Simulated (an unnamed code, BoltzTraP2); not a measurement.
# SnBr2: band edges, effective masses and transport, part 4 of 4

Wanted: the gap, valleys, effective masses and constant-relaxation-time transport of SnBr2.

unnamed code; DFT PBEsol, scalar-relativistic, plane waves, PAW.

So far, hole density-of-states mass at 300 K (m_e): step 9 (transport from the interpolated bands) 1.61.

## Step 10: The same bands in BoltzTraP2

BoltzTraP2 reads the same dense bands, as an independent check.

This step: DFT PBEsol, scalar-relativistic, plane waves, PAW; rigid bands, constant relaxation time (BoltzTraP2 26.3.1).

The run is started by

```sh
$ btp2 -vv -n 2 interpolate -m 5 -e -0.1 -E 0.1 boltztrap.boltztrap
$ btp2 -vv -n 2 integrate interpolation.bt2 300:1000:300
```

Numbers of over 12 decimals in the logs are rounded to 6 here.

The log of the run:

```text
[... loader messages cut ...]
INFO    │ successfully loaded a VASP calculation
INFO    │ Fermi energy: 0.158999
INFO    │ Number of independent second-order linear response tensors: 2
INFO    │ Nvalence (before BANDANA) = 28.0
INFO    │ BANDANA output
INFO    │ 10 0.00583349 0.059929 True
INFO    │ 11 0.040410 0.066520 True
INFO    │ 12 0.045136 0.073016 True
INFO    │ 13 0.083111 0.126191 True
INFO    │ 14 0.191806 0.276680 True
INFO    │ 15 0.236496 0.280819 True
INFO    │ 16 0.251217 0.296944 True
INFO    │ Nvalence (after BANDANA chops off low and high lying bands) = 8.0
INFO    │ there are 330 irreducible k points in the input
INFO    │ 1650 irreducible k points have been requested
INFO    │ 12 unique rotations
INFO    │ 19800 total k points in the sphere
INFO    │ 1766 irreducible k points have been generated
INFO    │ the interpolation took 0.282 s
INFO    │ about to save the results to <dir>
INFO    │ saving the results took 0.0588 s
INFO    │ successfully loaded a BT2 calculation
INFO    │ Fermi energy: 0.158999
INFO    │ sucessfully loaded interpolation.bt2
INFO    │ rebuilding the bands took 0.325 s
INFO    │ computing the DOS took 0.179 s
INFO    │ smoothing the DOS took 0.000583 s
INFO    │ Temperatures: [300. 600. 900.]
INFO    │ Fermi level from DFT: 0.158999
INFO    │ Refined Fermi level: 0.158835
INFO    │ Intrinsic chemical potential for each T: [0.15883506 0.15883506 0.15883506]
INFO    │ Chemical potentials: [0.03239677 0.03287121 0.03334565 0.03382009 0.03429453 0.03476897
INFO    │  ...
INFO    │ computing the FD moments took 0.12 s
INFO    │ trace output file: interpolation.trace
INFO    │ conductivity/seebeck output file: interpolation.condtens
INFO    │ Hall coefficient output file: interpolation.halltens
INFO    │ JSON output file: interpolation.btj
```

The job ended after 4 s (2 threads of Arm Neoverse V2, shared host; peak memory 0.57 GiB; 4.2 s of CPU time).

Resolved: 1.6 or more steps of the interpolation mesh to the thermal or Fermi wavevector, and some 400 points in the thermal shell; interpolated between the rows of .condtens and .halltens to the stated doping; y agrees with x. Transport, by row:

| T (K) | doping (cm^-3, + holes) | mu - E_VBM (eV) | S x (uV/K) | S z (uV/K) | sigma/tau x (1/(Ω m s)) | sigma/tau z (1/(Ω m s)) | kappa_e/tau x (W/(m K s)) | kappa_e/tau z (W/(m K s)) | R_H xyz, B along z (cm³/C) | resolved by the mesh |
| --- | --- | --- | --- | --- | --- | --- | --- | --- | --- | --- |
| 300 | -1.00e21 | 2.306 | -14.2 | -12.8 | 5.57e19 | 2.63e18 | 4.22e14 | 2.12e13 | -0.00578 | yes |
| 300 | -3.00e20 | 2.05 | -41 | -8.6 | 2.20e19 | 2.31e18 | 1.58e14 | 1.54e13 | -0.0206 | no |
| 300 | -1.00e20 | 1.928 | -74.2 | -58.1 | 8.50e18 | 1.42e18 | 5.59e13 | 8.51e12 | -0.06 | no |
| 300 | -3.00e19 | 1.847 | -136.4 | -126.3 | 2.69e18 | 5.23e17 | 1.70e13 | 2.90e12 | -0.203 | no |
| 300 | -1.00e19 | 1.8 | -215.5 | -203.1 | 9.10e17 | 1.84e17 | 5.44e12 | 1.03e12 | -0.615 | no |
| 300 | -1.00e18 | 1.732 | -404.7 | -388.6 | 9.17e16 | 1.94e16 | 5.27e11 | 1.05e11 | -6.19 | no |
| 300 | 1.00e18 | 0.1016 | 574.4 | 553.9 | 2.83e16 | 2.53e16 | 2.10e11 | 1.79e11 | 4.92 | yes |
| 300 | 1.00e19 | 0.0406 | 378.5 | 359.5 | 2.82e17 | 2.49e17 | 2.12e12 | 1.79e12 | 0.487 | yes |
| 300 | 3.00e19 | 0.0092 | 289.1 | 272.8 | 8.41e17 | 7.26e17 | 6.46e12 | 5.31e12 | 0.159 | yes |
| 300 | 1.00e20 | -0.0312 | 202.5 | 190.6 | 2.73e18 | 2.26e18 | 2.25e13 | 1.75e13 | 0.0442 | no |
| 300 | 3.00e20 | -0.0789 | 152.5 | 140.8 | 7.59e18 | 6.03e18 | 6.86e13 | 5.07e13 | 0.0121 | yes |
| 300 | 1.00e21 | -0.1399 | 130.9 | 118 | 2.23e19 | 1.64e19 | 1.72e14 | 1.22e14 | 0.00205 | yes |
| 600 | -1.00e21 | 2.298 | -32.1 | -59.7 | 5.55e19 | 2.95e18 | 7.78e14 | 7.19e13 | -0.00559 | yes |
| 600 | -3.00e20 | 2.039 | -83 | -30.7 | 2.15e19 | 2.11e18 | 2.75e14 | 2.44e13 | -0.0205 | yes |
| 600 | -1.00e20 | 1.907 | -140 | -99.3 | 7.97e18 | 1.18e18 | 9.96e13 | 1.06e13 | -0.0615 | no |
| 600 | -3.00e19 | 1.81 | -222.7 | -190.1 | 2.52e18 | 4.27e17 | 3.01e13 | 3.58e12 | -0.205 | yes |
| 600 | -1.00e19 | 1.741 | -310.1 | -279.7 | 8.53e17 | 1.51e17 | 1.00e13 | 1.24e12 | -0.615 | yes |
| 600 | -1.00e18 | 1.617 | -505 | -475.3 | 8.59e16 | 1.55e16 | 9.95e11 | 1.26e11 | -6.16 | yes |
| 600 | 1.00e18 | 0.287 | 747.8 | 725.7 | 2.21e16 | 1.67e16 | 2.95e11 | 2.05e11 | 2.9 | yes |
| 600 | 1.00e19 | 0.1676 | 550.2 | 528.2 | 2.20e17 | 1.66e17 | 2.94e12 | 2.04e12 | 0.288 | yes |
| 600 | 3.00e19 | 0.11 | 457.1 | 435.4 | 6.58e17 | 4.94e17 | 8.72e12 | 6.05e12 | 0.0942 | yes |
| 600 | 1.00e20 | 0.0452 | 358.7 | 337.6 | 2.16e18 | 1.61e18 | 2.81e13 | 1.93e13 | 0.0265 | yes |
| 600 | 3.00e20 | -0.0178 | 276.4 | 256.6 | 6.26e18 | 4.55e18 | 7.65e13 | 5.17e13 | 0.00736 | yes |
| 600 | 1.00e21 | -0.0951 | 197 | 179.4 | 1.93e19 | 1.33e19 | 1.99e14 | 1.29e14 | 0.00117 | yes |
| 900 | -1.00e21 | 2.282 | -54 | -120 | 5.35e19 | 3.64e18 | 1.11e15 | 1.51e14 | -0.00547 | yes |
| 900 | -3.00e20 | 2.02 | -114.3 | -67.1 | 2.06e19 | 1.91e18 | 3.63e14 | 3.97e13 | -0.0205 | yes |
| 900 | -1.00e20 | 1.872 | -186.1 | -136.7 | 7.52e18 | 9.57e17 | 1.29e14 | 1.32e13 | -0.0619 | yes |
| 900 | -3.00e19 | 1.752 | -278.1 | -232.3 | 2.35e18 | 3.38e17 | 3.94e13 | 4.07e12 | -0.206 | yes |
| 900 | -1.00e19 | 1.659 | -368.9 | -324.4 | 7.92e17 | 1.18e17 | 1.32e13 | 1.37e12 | -0.62 | yes |
| 900 | -1.00e18 | 1.476 | -565.5 | -521.6 | 7.97e16 | 1.21e16 | 1.32e12 | 1.37e11 | -6.2 | yes |
| 900 | 1.00e18 | 0.5108 | 813.1 | 794 | 1.78e16 | 1.22e16 | 2.06e11 | 1.34e11 | 1.07 | yes |
| 900 | 1.00e19 | 0.3321 | 614.9 | 595.8 | 1.78e17 | 1.22e17 | 2.05e12 | 1.33e12 | 0.105 | yes |
| 900 | 3.00e19 | 0.2465 | 520.5 | 501.5 | 5.32e17 | 3.64e17 | 6.11e12 | 3.96e12 | 0.0342 | yes |
| 900 | 1.00e20 | 0.1519 | 418 | 399.2 | 1.76e18 | 1.20e18 | 2.00e13 | 1.29e13 | 0.00932 | yes |
| 900 | 3.00e20 | 0.0633 | 326.2 | 308 | 5.20e18 | 3.50e18 | 5.70e13 | 3.65e13 | 0.00227 | yes |
| 900 | 1.00e21 | -0.0406 | 229.1 | 212.3 | 1.65e19 | 1.08e19 | 1.65e14 | 1.04e14 | -3.50e-5 | yes |

Where its mesh resolves the carriers it lies within 2 µV/K of the own sums, in the mean over directions.

## Step 11: What came out

- gap: 1.786 eV, indirect
- valence-band maximum: H
- conduction-band minimum: A
- electron masses (mₑ): 0.289, 0.289, 1.19
- hole masses (mₑ): 0.874, 0.874, 0.946
- hole valleys: 2
- Seebeck coefficient at 300 K, n-type 1e19 cm⁻³ (x, y, z): -214, -214, -202 µV/K
- Seebeck coefficient at 300 K, p-type 1e19 cm⁻³ (x, y, z): 376, 376, 366 µV/K

SnBr2 has an indirect gap of 1.79 eV at this level, from H to A, with conductivity masses of 0.39 mₑ (from the curvature) for electrons and 0.90 mₑ for holes. The conduction valley is strongly anisotropic: its heaviest mass is 4.1 times its lightest. At 1e20 cm⁻³ and 300 K the power factor over τ is larger for holes, by a factor of 3.0; equal relaxation times are assumed, which favours heavy bands. BoltzTraP2 and the finer own interpolation differ by 0 µV/K in the median over 29 shared points, 1 at most. Between 1e17 and 1e18 cm⁻³ the Seebeck coefficient of holes falls by 198 µV/K, the (k/e) ln 10 = 198 µV/K a decade of a non-degenerate gas. At 300 K and 1e18 cm⁻³ the holes give a Lorenz number of 2.45e-8 V²/K², against 1.86e-8 for one parabolic band: non-parabolic or further bands raise it, and so does an edge that the interpolation resolves poorly, so the value is rough. Semilocal functionals usually give gaps that are too small, and light masses that are too light along with them. Spin–orbit coupling is left out, which can shift and split bands of the heavier elements. If the crystal is layered, the relaxed spacing and all that follows from it lack the dispersion forces that bind the layers.

[Launcher and loader lines and one remark on files are left out of these logs.]

[Logs are printed without paths, hosts, clocks, repeated set-up lines and the standing remarks that a program may print on its own settings, such as how far it seeks lower states.]

[Hosts, paths, dates, database ids (printed as entryN), source tags and the programs' standing remarks are cut or masked in the printed files.]
